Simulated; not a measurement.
# Collinear magnetic orders of GdRh

A self-consistent run ends on one state, which hangs on the start. Several orders of GdRh are therefore started and their energies compared.

Calculated with an electronic-structure code; PBEsol with U = 6 eV on Gd f; plane-wave spin-polarised DFT, collinear, default PAW files, self-consistent single point.

This is a report of a sequence of runs, with most program output left out.

### 1. The starting structure

The structure is cubic, space group Pm-3m (No. 221). Conventional cell: a = 3.435 Å, b = 3.435 Å, c = 3.435 Å, α = 90.00°, β = 90.00°, γ = 90.00°. Nearest to Gd lie 8 Rh at 2.97 Å. Nearest to Rh lie 8 Gd at 2.97 Å. Farther neighbours are not listed.

### 2. Start 1: ferro +

The first start has every moment pointing the same way.

input.yaml

```yaml
crystal:
  lattice:
    - [3.435, 0.0, 0.0]
    - [0.0, 3.435, 0.0]
    - [0.0, 0.0, 3.435]
  atoms:
    - { symbol: Gd, position: [0.0, 0.0, 0.0], spin: 7.0 }
    - { symbol: Rh, position: [0.5, 0.5, 0.5] }
magnetization:
  spin_polarized: true
kpoints:
  mp_grid: { grid: [12, 12, 12] }
hamiltonian:
  xc: pbesol
  hubbard:
    sites: [{ species: Gd, l: f, u_eff: 6.0 }]
    projectors: ortho-atomic
scf:
  occupations: { method: fermi_dirac, width: 0.1 }
  lower_state_search: "off"
checkpoint:
  write: ground.run
  compress: false
  write_wavefunctions: false
  write_every: 100000
```

Launch:

```sh
$ dft run input.yaml --threads 4 --pin off --max-ram 8192MiB --backend cpu --events-out ev --progress --plain --runs-dir out
```

The job ended after 2.5 s (4 threads of Arm Neoverse V2, shared host; peak memory 0.45 GiB; 8.9 s of CPU time).

Site moment by atom:

```tsv
atom	site moment (μB)
Gd1	7.07
Rh2	-0.14
```

The run ends ferromagnetic, with moments up to 7.07 μB.

### 3. Order 2, typed as antiferro q=(1/2,1/2,1/2) +−

Wavevectors q are in fractions of the reciprocal vectors of the first cell as typed.

Now an order with opposed moments, at the same cutoff and smearing.

This order needs a doubled cell of 4 atoms.

input.yaml, the sections that differ from step 2:

```yaml
crystal:
  lattice:
    - [6.87, 0.0, 0.0]
    - [3.435, 3.435, 0.0]
    - [3.435, 0.0, 3.435]
  atoms:
    - { symbol: Gd, position: [0.0, 0.0, 0.0], spin: 7.0 }
    - { symbol: Gd, position: [0.5, 0.0, 0.0], spin: -7.0 }
    - { symbol: Rh, position: [0.75, 0.5, 0.5] }
    - { symbol: Rh, position: [0.25, 0.5, 0.5] }
kpoints:
  mp_grid: { grid: [6, 12, 12] }
# magnetization, hamiltonian, scf, checkpoint: as in step 2
```

Run time: 3.7 s. Hardware: 4 threads; peak memory 0.64 GiB.

Site moment by atom:

```tsv
atom	site moment (μB)
Gd1	7.05
Gd2	-7.05
Rh3	0.00
Rh4	0.00
```

The run ends antiferromagnetic, with moments up to 7.05 μB, 2.88 meV an atom above the first run in free energy.

### 4. Order 3, typed as antiferro q=(0,0,1/2) +−

A self-consistent run from these starting moments shows which magnetic state they lead to.

This order needs a doubled cell of 4 atoms.

This run holds the same structure in another cell (a 6.870 → 3.435 Å, b 4.858 → 3.435 Å, c 4.858 → 6.870 Å, α 60.0 → 90.0°, β 45.0 → 90.0°, γ 45.0 → 90.0°).

input.yaml, the sections that differ from step 3:

```yaml
crystal:
  lattice:
    - [3.435, 0.0, 0.0]
    - [0.0, 3.435, 0.0]
    - [0.0, 0.0, 6.87]
  atoms:
    - { symbol: Gd, position: [0.0, 0.0, 0.0], spin: 7.0 }
    - { symbol: Gd, position: [0.0, 0.0, 0.5], spin: -7.0 }
    - { symbol: Rh, position: [0.5, 0.5, 0.25] }
    - { symbol: Rh, position: [0.5, 0.5, 0.75] }
kpoints:
  mp_grid: { grid: [12, 12, 6] }
# magnetization, hamiltonian, scf, checkpoint: as in step 3
```

Elapsed: 7.8 s, on 4 threads; peak memory 0.96 GiB; 30 s of CPU time.

Site moment by atom:

```tsv
atom	site moment (μB)
Gd1	7.06
Gd2	-7.06
Rh3	0.00
Rh4	0.00
```

The run ends antiferromagnetic, with moments up to 7.06 μB, 1.33 meV an atom above the first run in free energy.

### 5. Order 4, typed as antiferro q=(0,1/2,1/2) +−

This order needs a doubled cell of 4 atoms.

This run holds the same structure in another cell (b 3.435 → 6.870 Å, c 6.870 → 4.858 Å, α 90.0 → 45.0°).

input.yaml, the sections that differ from step 4:

```yaml
crystal:
  lattice:
    - [3.435, 0.0, 0.0]
    - [0.0, 6.87, 0.0]
    - [0.0, 3.435, 3.435]
  atoms:
    - { symbol: Gd, position: [0.0, 0.0, 0.0], spin: 7.0 }
    - { symbol: Gd, position: [0.0, 0.5, 0.0], spin: -7.0 }
    - { symbol: Rh, position: [0.5, 0.0, 0.5] }
    - { symbol: Rh, position: [0.5, 0.5, 0.5] }
kpoints:
  mp_grid: { grid: [12, 6, 12] }
# magnetization, hamiltonian, scf, checkpoint: as in step 4
```

Wall time 8 s (4 threads); peak memory 0.97 GiB; 30 s of CPU time.

The run ends antiferromagnetic, with moments up to 7.05 μB, 2.27 meV an atom above the first run in free energy.

### 6. Energies of the orders

Lowest of the starts tried; no proof of the ground state. Ranking, by row:

```tsv
typed order	final state	order kept	energy over the lowest (meV an atom)	energy (meV a magnetic atom)	largest moment (μB)	net moment (μB a cell)	atoms
ferro +	ferromagnetic	yes	0	0	7.07	7.092	2
antiferro q=(0,0,1/2) +-	antiferromagnetic	yes	1.335	2.669	7.063	0	4
antiferro q=(0,1/2,1/2) +-	antiferromagnetic	yes	2.271	4.542	7.053	0	4
antiferro q=(1/2,1/2,1/2) +-	antiferromagnetic	yes	2.881	5.762	7.054	0	4
```

### 7. Check by the couplings

Couplings from a run on the lowest state (constrained moments), the nearest shells, then any above a tenth of the largest J:

```tsv
pair	distance (Å)	mean J (meV)	range within the shell (meV)
Gd–Gd	3.44	0.498	0
Gd–Gd	4.86	0.0278	0
Gd–Gd	5.95	-0.0356	0
Gd–Gd	6.87	5.2e-4	0
Gd–Gd	7.68	0.0123	0
Gd–Gd	8.41	0.00723	0
Gd–Gd	9.72	0.00545	0
Gd–Gd	10.30	-0.00166	0
```

With E = −Σ J e·e over ordered pairs, summed pair by pair out to 11.39 Å, the orders cost (meV a magnetic atom):

```tsv
typed order	self-consistent	from the couplings
ferro +	0.0	0.0
antiferro q=(0,0,1/2) +-	2.7	2.9
antiferro q=(0,1/2,1/2) +-	4.5	5.1
antiferro q=(1/2,1/2,1/2) +-	5.8	6.4
```

### 8. What came out

```yaml
lowest_state_found: ferromagnetic (typed ferro +)
largest_site_moment_in_that_state: 7.07 μB
net_moment_a_cell_in_that_state: 7.09 μB
next_state: antiferromagnetic, 2.67 meV a magnetic atom higher
```

In words: Of the runs that finished, the ferromagnetic state from the start «ferro +» lies lowest, with moments up to 7.07 μB, 2.7 meV a magnetic atom below the next, an antiferromagnetic state. The moments on Gd change by no more than 1 % between the orders, so they keep their size. The couplings rank the orders as the self-consistent runs do; the largest miss is 0.681 meV, on an order at 5.76 meV. These are free energies at a smearing of 0.1 eV; extrapolated to zero width the step to the next state is 1.92 meV a magnetic atom.

Caveats: Only free energies at a smearing of 0.1 eV are compared; with states at the Fermi level the differences shift at zero width. Only 4 distinct collinear end states were compared; further patterns, canted and longer-period orders are not in the ranking. The cell is a database entry; whether it is the phase that this substance takes at low temperature was not checked, so the results belong to this structure alone. The program's own search for lower states was off in the run that this rests on. The 4f shell is half filled, so it carries no orbital moment to first order.

[Logs and program files are shortened in this print: banners, set-up blocks, solver, clock and traceback lines can be left out without a mark of their own.]

[Logs are printed without paths, hosts, clocks, repeated set-up lines and the standing remarks that a program may print on its own settings, such as how far it seeks lower states.]

[Hosts, paths, dates, database ids (printed as entryN), source tags and the programs' standing remarks are cut or masked in the printed files.]

[Where a cell is said to come from a database of computed structures, the database is the Materials Project.]
